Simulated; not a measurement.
# Optical spectrum of LiCaF3, level by level, part 2 of 2

How far do the settings move the optical read-outs of LiCaF3?

DFT, PBE, plane-wave PAW, default files, scalar-relativistic, independent-particle optical response without local fields.

So far, electronic dielectric constant ε∞, mean over x, y and z (by symmetry where fewer were run): step 2 (spectrum, PBE, no local fields) 2.49; step 5 (static response, LDA) 2.47.

### Step 6. Scissors of 2 eV

A scissors shift moves all empty bands up rigidly, as a cheap stand-in for the quasiparticle correction.

This step: DFT, PBE, plane-wave PAW, default files, scalar-relativistic, independent-particle optical response without local fields.

input.yaml

```yaml
crystal:
  lattice:
    - [3.761244, 0.0, 0.0]
    - [0.0, 3.761244, 0.0]
    - [0.0, 0.0, 3.761244]
  atoms:
    - { symbol: Ca, position: [0.0, 0.0, 0.0] }
    - { symbol: F, position: [0.5, 0.0, 0.5] }
    - { symbol: F, position: [0.5, 0.5, 0.0] }
    - { symbol: F, position: [0.0, 0.5, 0.5] }
    - { symbol: Li, position: [0.5, 0.5, 0.5] }
kpoints:
  mp_grid: { grid: [6, 6, 6] }
scf:
  occupations: { method: fixed }
hamiltonian:
  xc: pbe
  pseudopotentials: { kind: paw }
output:
  optics:
    e_range: [0, 30]
    de: 0.05
    sigma: 0.1
    scissors: 2.0
    nscf_kmesh: { grid: [7, 7, 7] }
    bands: auto
```

Started as:

```bash
$ dft run input.yaml --threads 2 --pin off --max-ram 5120MiB --backend cpu --events-out ev --progress --plain --runs-dir out
```

Numbers of over 12 decimals in the logs are rounded to 6 here.

The log of the run:

```text
[...]
Crystal: 5 atoms, lattice volume = 53.210 Å³
Basis set: ecut = 420 eV, 1021 PW (Γ)
Bands: 22, of which v1, the nominal top of the filled ones, is band 17 counted from 1 (16 counted from 0)
[...]
k-points: 20 of 216
[...]
SCF 1 converged in 9 iterations: F = -4455.069929 eV  dr2 = 2.86e-12
[...]
SCF converged after 9 iterations
Free energy (F): -4455.069929 eV
[...]
Fermi energy:    3.987768 eV
[...]
(head of the table of spectra)
# eps_inf(xx yy zz) = 2.301480 2.301480 2.301480
# eps_inf_bands = all
# eps_inf_summed_bands(xx yy zz) = 2.272848 2.272848 2.272848
# eps_inf_completed(xx yy zz) = 2.301480 2.301480 2.301480
# k_sum = mesh_cells
# eps2_relative_error = 0.0005
# eps_inf_relative_error = 0.0039
# f_sum_n_eff(xx yy zz) = 22.177508 22.177508 22.177508 of n_electrons = 34.000000
# f_sum_n_eff_momentum_only(xx yy zz) = 17.418432 17.418432 17.418432
# n_bands = 73
# n_bands_set_by = photon_energy
# valid_up_to_ev = 54.694458
# evaluated_top_ev = 99.600000
# all_electron_strengths = true
# band_completion = completed
# lanczos_steps = 5
# wanted_up_to_ev = 38.587163
# change_inside_cells = 0.0001 (estimated)
```

The job ended after 29 s (2 threads of Arm Neoverse V1, shared host; peak memory 0.69 GiB; 57 s of CPU time).

Read-outs, printed or worked out from the files:

* electronic dielectric constant ε∞, mean over x, y and z (by symmetry where fewer were run): 2.301
* absorption onset, first axis (α over 10⁴ cm⁻¹, or the direct gap if that lies higher): 8.922 eV
* main peak of Im epsilon, first axis: 29.03 eV
* centre of weight of the strongest loss peak in the window: 13.13 eV
* least direct gap on the mesh: 8.600 eV
* bands summed: 73
* spectra valid up to: 54.6945 eV
* electrons in the f-sum: 22.18

The Im ε has structure finer than the step of the table below, so its rows give means over 1 eV, whole bins alone (the curve runs from 0 to 30 eV). Peaks (eV: height): base run 8.2: 5.49, 9.1: 3.17, 19.1: 1.89, 27.1: 6.03; scissors of 2 eV 10.2: 5.49, 11.1: 3.17, 21.1: 1.89, 29.1: 6.03.

The runs together. The Im ε by photon energy; means over each step:

| photon energy (eV) | base run | scissors of 2 eV |
| --- | --- | --- |
| 6 | 1.9e-5 | 0 |
| 7 | 0.234 | 0 |
| 8 | 3.31 | 1.9e-5 |
| 9 | 2.55 | 0.234 |
| 10 | 2.26 | 3.31 |
| 11 | 1.23 | 2.55 |
| 12 | 0.473 | 2.26 |
| 13 | 0.566 | 1.23 |
| 14 | 0.782 | 0.473 |
| 15 | 0.574 | 0.566 |
| 16 | 0.608 | 0.782 |
| 17 | 1.05 | 0.574 |
| 18 | 1.53 | 0.608 |
| 19 | 1.70 | 1.05 |
| 20 | 1.40 | 1.53 |
| 21 | 1.60 | 1.70 |
| 22 | 1.31 | 1.40 |
| 23 | 0.614 | 1.60 |
| 24 | 0.504 | 1.31 |
| 25 | 0.848 | 0.614 |
| 26 | 2.38 | 0.504 |
| 27 | 4.90 | 0.848 |
| 28 | 0.922 | 2.38 |
| 29 | 0.578 | 4.90 |

ε∞ goes from 2.49 to 2.30, the least direct gap goes from 6.60 to 8.60 eV and the onset goes from 6.95 to 8.92 eV, at about the same cost.

### Step 7. Static response, r2SCAN

Against step 5, at the same geometry, the functional and the cutoff change.

This step: DFT, r2SCAN, plane-wave PAW, default files, scalar-relativistic, static field response by perturbation theory with local fields.

input.yaml, the sections that differ from step 6:

```yaml
hamiltonian:
  xc: r2scan
  pseudopotentials: { kind: paw }
dielectric: {}
# crystal, kpoints, scf: as in step 6
# output: removed
```

The log of the run:

```text
[...]
Crystal: 5 atoms, lattice volume = 53.210 Å³
Basis set: ecut = 500 eV, 1357 PW (Γ), exchange–correlation on 120×120×120 points (64 copies of the dense FFT grid, shifted against one another)
Bands: 22, of which v1, the nominal top of the filled ones, is band 17 counted from 1 (16 counted from 0)
[...]
k-points: 40 of 216 (irreducible under 8 space group operations, time reversal used)
[...]
SCF 1 converged in 8 iterations: F = -4465.620355 eV  dr2 = 3.93e-11
[...]
SCF converged after 8 iterations
Free energy (F): -4465.620355 eV
[...]
Fermi energy:    3.421792 eV
[...]
ε∞ (high-frequency dielectric tensor):
[...]
```

It took 21 s on 2 threads; peak memory 0.76 GiB; 42 s of CPU time.

This step gave:

| Property | Result |
| --- | --- |
| electronic dielectric constant ε∞, mean over x, y and z (by symmetry where fewer were run) | 2.295 |

ε∞ with local fields:

```
2.30 0.00 0.00
0.00 2.30 0.00
0.00 0.00 2.30
```

Diagonal elements. Born, by row:

| atom | Z*xx (e) | Z*yy (e) | Z*zz (e) |
| --- | --- | --- | --- |
| Ca1 | 2.48 | 2.48 | 2.48 |
| F2 | -1.197 | -1.071 | -1.197 |
| F3 | -1.197 | -1.197 | -1.071 |
| F4 | -1.071 | -1.197 | -1.197 |
| Li5 | 0.984 | 0.984 | 0.984 |

Against step 5 (now r2SCAN and cutoff 500 eV), the electronic dielectric constant ε∞, mean over x, y and z (by symmetry where fewer were run) goes from 2.47 to 2.30.

### Step 8. Runs side by side

Missteps, static runs and runs along another axis are left out of this table.

Times are for 2 threads of Arm Neoverse V1, shared host. The series side by side:

| no. | run | least direct gap on the mesh (eV) | absorption onset, first axis (α over 10⁴ cm⁻¹, or the direct gap if that lies higher) (eV) | electronic dielectric constant ε∞, mean over x, y and z (by symmetry where fewer were run) | time | memory (GiB) |
| --- | --- | --- | --- | --- | --- | --- |
| 1 | spectrum | 6.600 | 6.949 | 2.494 | 31 s | 0.69 |
| 2 | functional r2SCAN | 7.351 | 7.867 | 2.319 | 41 s | 0.78 |
| 3 | scissors of 2 eV | 8.600 | 8.922 | 2.301 | 29 s | 0.69 |

### Step 9. Results

* electronic dielectric constant ε∞, mean over x, y and z (by symmetry where fewer were run) (independent particles): 2.49
* absorption onset, first axis (α over 10⁴ cm⁻¹, or the direct gap if that lies higher): 6.95 eV
* main peak of Im epsilon, first axis: 27.0 eV
* electronic dielectric constant ε∞, mean over x, y and z (by symmetry where fewer were run) (static response, LDA): 2.47
* electronic dielectric constant ε∞, mean over x, y and z (by symmetry where fewer were run) (static response, r2SCAN): 2.30

What this shows: ε∞, missteps apart, moves most in “scissors of 2 eV” (-8 %) and “functional r2SCAN” (-7 %). The absorption coefficient passes 10⁴ cm⁻¹ at 6.95 eV, in the ultraviolet, so the visible is passed. Across the runs of step 8 the least direct gap on the mesh runs from 6.60 eV (spectrum) to 8.60 eV (scissors of 2 eV). In the base spectrum excitons and phonon-assisted transitions are missing, and so are local fields; PBE gaps are as a rule too small, which pulls the onset down and ε∞ up. In the base run ε includes the program's bounded estimate of what the bands above those summed add.

[Logs are printed without paths, hosts, clocks, repeated set-up lines and the standing remarks that a program may print on its own settings, such as how far it seeks lower states.]

[Hosts, paths, dates, database ids (printed as entryN), source tags and the programs' standing remarks are cut or masked in the printed files.]
